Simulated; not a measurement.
# P_Zn in ZnS (F-43m), charge −1, part 2 of 2

Wanted: the geometry of P_Zn at charge −1 in ZnS (F-43m), and the states that it brings. We take a cell of 54 host atoms with 1 Zn taken out and 1 P put in.

Plane-wave PAW DFT, r2SCAN; relaxation and single points of a defect supercell at fixed charge in a uniform background.

So far: Set-up; Relaxation, r2SCAN.

### Step 3. Levels and charges at this geometry

Level of this step: plane-wave PAW DFT, r2SCAN; single point of a charged defect supercell on the structure relaxed with r2SCAN; PAW set soft_1.

Defect states can disperse in a cell of this size, so the energy is taken again at a 2×2×2 shifted mesh, on the relaxed structure. This run also reports how far each state near the gap is spread.

The sampling is now a 2×2×2 shifted mesh.

File qm1.point/input.yaml:

```yaml
crystal:
  checkpoint: "../qm1.relax_smeared.run"
  host: checkpoint
total_charge: -1
basis:
  ecutwfc: 500
  xc_grid: 2
hamiltonian:
  xc: r2scan
  pseudopotentials: { kind: paw, paw: { folder: soft_1 } }
kpoints:
  mp_grid: { grid: [2, 2, 2], shift: [0.5, 0.5, 0.5] }
scf:
  occupations: { method: fermi_dirac, width: 0.01 }
  max_iter: 80
output:
  forces: true
  eigenvalues: true
  charged_corrections:
    epsilon: 6.09
    static_epsilon: 9.21
    defect_position: [0.666667, 0.333333, 0.666667]
  eigenstates: { localisation: true }
  populations: true
  band_densities: [{ bands: [v1, v1] }, { bands: [c1, c1] }]
  write_density: true
  write_potential: true
  volumetric_format: npy
  elf: true
checkpoint:
  read: "../qm1.relax_smeared.run"
  write: "../qm1.point.run"
  compress: false
  write_wavefunctions: false
  write_every: 100000
```

Run with:

```console
$ dft run input.yaml --threads 4 --pin off --max-ram 15073MiB --backend cpu --events-out ev --progress --plain --runs-dir out
```

Numbers of over 12 decimals in the logs are rounded to 6 here.

Output:

```text
[...]
crystal.checkpoint: the structure is that of <dir>, a `relax` run, at its step 26: its result, under r2scan at a charge of -1 e; 54 atoms read, 0 with a starting moment; crystal.structure_sha256 for this input is
[...]
Crystal: 54 atoms, lattice volume = 1057.178 Å³
Basis set: ecut = 500 eV, 26813 PW (Γ), exchange–correlation on 180×180×180 points (8 copies of the dense FFT grid, shifted against one another)
Bands: 294, of which v1, the nominal top of the filled ones, is band 240 counted from 1 (239 counted from 0)
Symmetry: 1 space group operations
[...]
k-points: 4 of 8 (time reversal used)
[...]
SCF iter   9: F=-111724.715159 eV  HF=-111724.715159 eV  |F-HF|=3.20e-9  |Δ(HF+E_count)|=   4.83e-8  Δρ=1.32e-6  dr2=1.76e-8  dr2_τ=3.16e-10  ethr=2.08e-11  ⟨swp⟩=9.8  Hψ=8656  notcnv=0
SCF 1 converged in 9 iterations: F = -111724.715159 eV  dr2 = 1.76e-8
[...]
SCF converged after 9 iterations
Free energy (F): -111724.715159 eV
[...]
Internal energy: -111724.715159 eV  (E = F + TS)
E sigma→0 (E₀):  -111724.715159 eV
Fermi energy:    7.897008 eV
[...]
--- Forces (eV/Å), atoms counted from 1 ---
  atom   1  Zn     0.03021852     0.01796617     0.02398004
  atom   2  S     -0.09197386    -0.04676382    -0.05253265
  [... 2 atoms left out ...]
  atom   5  Zn     0.02598044    -0.00298768     0.04575875
  [... 16 atoms left out ...]
  atom  22  S     -0.12023859    -0.26656424    -0.17488240
  [... 1 atom left out ...]
  atom  24  S      0.06584817     0.17566112     0.10001885
  [... 3 atoms left out ...]
  atom  28  S      0.05695549     0.00353071     0.02185583
  atom  29  Zn    -0.02040528     0.04572967     0.05040123
  [... 10 atoms left out ...]
  atom  40  S      0.16354405     0.21697306     0.06817188
  [... 4 atoms left out ...]
  atom  45  Zn     0.05573180     0.05693923    -0.00997433
  [... 1 atom left out ...]
  atom  47  P     -0.08296005    -0.04092871     0.01319316
  [... 3 atoms left out ...]
  atom  51  Zn    -0.00819308     0.03362448     0.03336782
  [... 1 atom left out ...]
  atom  53  Zn     0.01413825     0.01372157     0.02326109
  [... 1 atom left out ...]
  max |Σ_I F_I| component: 1.14e-3 eV/Å
--- Charged-cell corrections in eV (Makov–Payne, q = -1.000 e, ε = 6.090 of the electrons, 9.210 with the ions) ---
[...]
E_corr1          = +0.335193  (monopole, q²α_M/2εL)
  F Makov-Payne    = n/a  (the rows are of the electrons' constant alone; dft place-levels tells what screens the charge)
[...]
--- Band table (eV) ---
[...]
[... further k-points left out ...]
--- Löwdin populations: 54 sites ---
  site symbol       q [e]
     0     Zn     10.6771
     1      S      7.1336
  [... 2 atoms left out ...]
     4     Zn     10.6803
  [... 16 atoms left out ...]
    21      S      6.7661
  [... 1 atom left out ...]
    23      S      6.8509
  [... 3 atoms left out ...]
    27      S      7.1159
    28     Zn     10.6800
  [... 10 atoms left out ...]
    39      S      6.9727
  [... 4 atoms left out ...]
    44     Zn     10.6808
  [... 1 atom left out ...]
    46      P      5.2008
  [... 3 atoms left out ...]
    50     Zn     10.6783
  [... 1 atom left out ...]
    52     Zn     10.6818
  [... 1 atom left out ...]
  spilling = 0.010909 (of n_electrons = 480.000000)
--- Band densities, each state counted as filled ---
  window                                       electrons  max residual (eV)  cut levels
  bands: [v1, v1]                               2.000000             3.4e-9           0
  bands: [c1, c1]                               2.000000             3.8e-4           0
```

Run time: 3.6 min. Hardware: 4 threads of Arm Neoverse V1, shared host; peak memory 7.1 GiB.

Under r2SCAN at a 2×2×2 shifted mesh the largest force component on this structure is 0.27 eV/Å, so it isn't at rest in these settings.

States next to the filling edge at the first k-point, on the run's own zero (eigenstates.tsv). The participation number counts the atoms that a state is spread over, of 54; bands count from 0.

| spin | band | energy (eV) | occupation | participation | largest share on | share |
| --- | --- | --- | --- | --- | --- | --- |
| both | 234 | 5.086 | 2.00 | 31.4 | S28 | 0.10 |
| both | 235 | 5.195 | 2.00 | 32.3 | S28 | 0.05 |
| both | 236 | 5.487 | 2.00 | 32.4 | S28 | 0.07 |
| both | 237 | 5.710 | 2.00 | 11.5 | S28 | 0.19 |
| both | 238 | 5.986 | 2.00 | 7.0 | S40 | 0.29 |
| both | 239 | 6.815 | 2.00 | 4.8 | P47 | 0.42 |
| both | 240 | 8.620 | 0.00 | 16.7 | P47 | 0.20 |
| both | 241 | 8.851 | 0.00 | 21.3 | P47 | 0.17 |
| both | 242 | 9.258 | 0.00 | 9.3 | P47 | 0.26 |
| both | 243 | 9.417 | 0.00 | 41.3 | Zn45 | 0.05 |
| both | 244 | 9.653 | 0.00 | 37.6 | Zn21 | 0.07 |

Under r2SCAN at the first k-point of a 2×2×2 shifted mesh, the highest filled state is spread over 5 of 54 atoms, and the lowest empty one, 1.80 eV above it, is spread over 17 of 54 atoms.

Löwdin populations of the atoms near the centre, and their excess over far atoms of the same element, which can also hold differences between inequivalent host sites (the log counts sites from 0):

| atom | distance from the centre (Å) | electrons | excess |
| --- | --- | --- | --- |
| P47 | 0.80 | 5.201 | - |
| S22 | 2.23 | 6.766 | -0.373 |
| S28 | 2.35 | 7.116 | -0.024 |
| S24 | 2.51 | 6.851 | -0.289 |
| S40 | 2.86 | 6.973 | -0.167 |
| Zn5 | 3.21 | 10.680 | 0.001 |
| Zn29 | 3.69 | 10.680 | 0.001 |
| Zn53 | 3.73 | 10.682 | 0.002 |

Smooth density of the highest filled band in the ab plane at fractional z = 0.667, through the centre, with atoms of Zn and P within 0.45 Å of it.

Ten steps, logarithmic in the rise over the least value, from '0' (0.00 Å⁻³) to '9' (0.32 Å⁻³), each cell a mean:
```
21012210000000000000243000000002
10002220000000000110000000111100
00001111000000000011000000011211
00000001111000000000000000000010
00000000111000000000000000000000
00000000011111100000000000000000
00000000012111111100100000000000
10000000014311222100231000000001
10000000001211111100122000000000
00000000000000001111000000000000
00000000000000024554200000000000
00000000000000013565410000000000
00000000000000001233210000000000
00000000000000000001232210000000
00000000000000000025677642000001
31000000001200000025899975100001
22000000000100011114799996300100
00000000000000000111356665300100
00000000000000000012223454211100
11000000000000012211234677643100
11100000000000011222023566654200
01100000000000001122101345543320
00000000000000000011110023434651
10001000000000000000342000122454
```
Columns run along a (11.4 Å), rows up along b (11.4 Å). Atoms in or near the plane, at fractional coordinates: Zn at (0.92, 0.03), Zn at (0.01, 0.34), Zn at (0.00, 0.67), Zn at (0.33, 0.00), Zn at (0.34, 0.34), Zn at (0.34, 0.68), Zn at (0.67, 0.99), P at (0.72, 0.25), Zn at (0.66, 0.66).

Smooth density of the lowest empty band in the ab plane at fractional z = 0.667, through the centre, with atoms of Zn and P within 0.45 Å of it.

Ten steps, logarithmic in the rise over the least value, from '0' (0.00 Å⁻³) to '9' (0.12 Å⁻³), each cell a mean:
```
00000000001100000000132100000132
00000000000000001110010000011000
00000000000000000111000000011100
00000000000000000000000000000000
00000000000000000110000000000000
11000000000000000111110000000111
11111000000000000111111100000111
31111100001100000001232110000002
11111110000000000000121100000000
00000000000000000100000000001000
00000011000000000000000000001100
00000011100000000000001111000000
00000000000000000000011221100000
11000000001221000011012332210001
22200000001342100023313454321011
54320010125654212225664566531023
44331022124554425545897678753112
33332124312455534775699878864212
23333213431345543687579986765321
12222211221134553367637886444321
00112210000012344224522566422210
00001111000001233321110234312210
00000001000011112221011112213650
00000000001100000110231100001463
```
Columns run along a (11.4 Å), rows up along b (11.4 Å). Atoms in or near the plane, at fractional coordinates: Zn at (0.92, 0.03), Zn at (0.01, 0.34), Zn at (0.00, 0.67), Zn at (0.33, 0.00), Zn at (0.34, 0.34), Zn at (0.34, 0.68), Zn at (0.67, 0.99), P at (0.72, 0.25), Zn at (0.66, 0.66).

ELF in the ab plane at fractional z = 0.667, through the centre, with atoms of Zn and P within 0.45 Å of it. It is the smooth field of the valence electrons, not physical close to the nuclei.

Ten even steps from '_' (0.00) to '@' (0.96), each cell a mean:
```
....::**%%%%%%**--..______..==######++::________..==****==::....
....::**@@@@%%%%##--........==%%%%%%%%**::..__....==%%%%%%##==::
::....==%%%%%%%%%%##==......--##%%%%%%%%**--......==##%%%%%%%%**
==..__..++##%%%%%%##++::..__..==##%%%%%%##++::....::**##%%%%%%##
==..____..--++****++==::..____..--++####**++::______::==**####**
::..________..::..........______....::::::::..________..::::::::
__................______................____................____
____..::==++==::..________..--====--..________....--====--..____
______::++####**--..______..--**##**==::________..++######==..__
......::**%%%%%%%%++::......==##%%%%%%**::..__....++%%%%%%%%++::
::....::++%%%%%%%%%%++::....--##%%%%%%%%**--......==##%%%%%%%%**
==......--**##%%%%%%##--..__::++%%@@@@%%%%++::....::++##%%%%%%##
==::______::==******++--..____..==**####**==..______..==++****++
....________..::::........________..::::::....________..::::::..
__................______........______::++****++::______......__
____....--====::..________..::====--::==%%@@@@@@%%--..........__
______..==####**==..______..::**####++++##%%##%%@@##--::----..__
........==%%%%%%%%**::......::**%%%%%%######--__--##++--++**==::
--......--##%%%%%%%%**--....::++%%%%%%%%####**====##**--==****++
++--..__..==##%%%%%%##++::__..--**%%%%%%##++++##%%@@##----==****
==--..____..--++******==::______--++######++----**##++::..::--==
::..________......::::::..______....::::::::....::--::..____....
....__....::......____..................____....__......________
......==****==::..______....::====--..________....::--::..______
```
Columns run along a (11.4 Å), rows up along b (11.4 Å). Atoms in or near the plane, at fractional coordinates: Zn at (0.92, 0.03), Zn at (0.01, 0.34), Zn at (0.00, 0.67), Zn at (0.33, 0.00), Zn at (0.34, 0.34), Zn at (0.34, 0.68), Zn at (0.67, 0.99), P at (0.72, 0.25), Zn at (0.66, 0.66).

From the caveats of place-levels on the r2SCAN run of this state at a 2×2×2 shifted mesh, each cut to its opening words:

- charge −1: its alignment with the host at atomic sites is doubtful: the mean over the far sites moves by +0.1739 eV from their farther parts to their nearer, more than [...]

### Step 4. Results

| Item | Value |
| --- | --- |
| charge | −1 |
| total moment | none, the run has no spin polarisation |
| energy gained in the first finished relaxation of this state as set up | 3.17 eV, from the randomly displaced start |
| largest displacement from the ideal sites | 0.80 Å |
| neighbours of P47 | S 2.30, S 2.37, Zn 2.44, S 2.51, S 3.12, Zn 3.39 Å |
| correction by place-levels, image charge and alignment (r2SCAN) | 0.18 eV |
| move of P47 off its site | 0.80 Å |
| highest filled state at the first k-point | spread over 5 of 54 atoms |
| lowest empty state at the first k-point | 1.80 eV above it, spread over 17 of 54 atoms |

In words: At charge −1 the cell relaxes by 3.17 eV from its start (a figure that depends in part on that start) in its first finished relaxation; after the last one (r2SCAN) atoms stand up to 0.80 Å from the ideal sites; at the first k-point the highest filled state is spread over 5 of 54 atoms and the lowest empty one lies 1.80 eV above it. place-levels (r2SCAN) holds charge −1 at 0 μB (lowest) and 2 μB (0.23 eV over the lowest), and puts (0/−1) at 2.19 eV above the valence top, with a gap of 2.70 eV. The energy fell by 3.175 eV from the randomly displaced start; against the sites as typed, P47 ends farthest off, by 0.80 Å, once the mean shift is taken out. P47 ends 0.80 Å from where it was put, so the defect's name tells the start alone. Against a neutral run at the same places, place-levels reads the difference in charge as narrow (1.49 Å where it is widest against the cell, wide from 1.62 Å); the carrier so read can be that of either run. Fixed occupations did not converge here, and a width of 0.01 eV did. Keep in mind: r2SCAN makes the gap too small and tends to spread out bound carriers; force components of up to 0.27 eV/Å remain in a run at the final settings.

[Logs are printed without paths, hosts, clocks, repeated set-up lines and the standing remarks that a program may print on its own settings, such as how far it seeks lower states.]

[Hosts, paths, dates, database ids (printed as entryN), source tags and the programs' standing remarks are cut or masked in the printed files.]

[A defect's name tells the site on which it was built; relaxed atoms can leave that site.]

[For some hosts the program warned that the k-mesh of the response run may be too coarse for force constants and the static dielectric constant; such warnings are not shown here.]
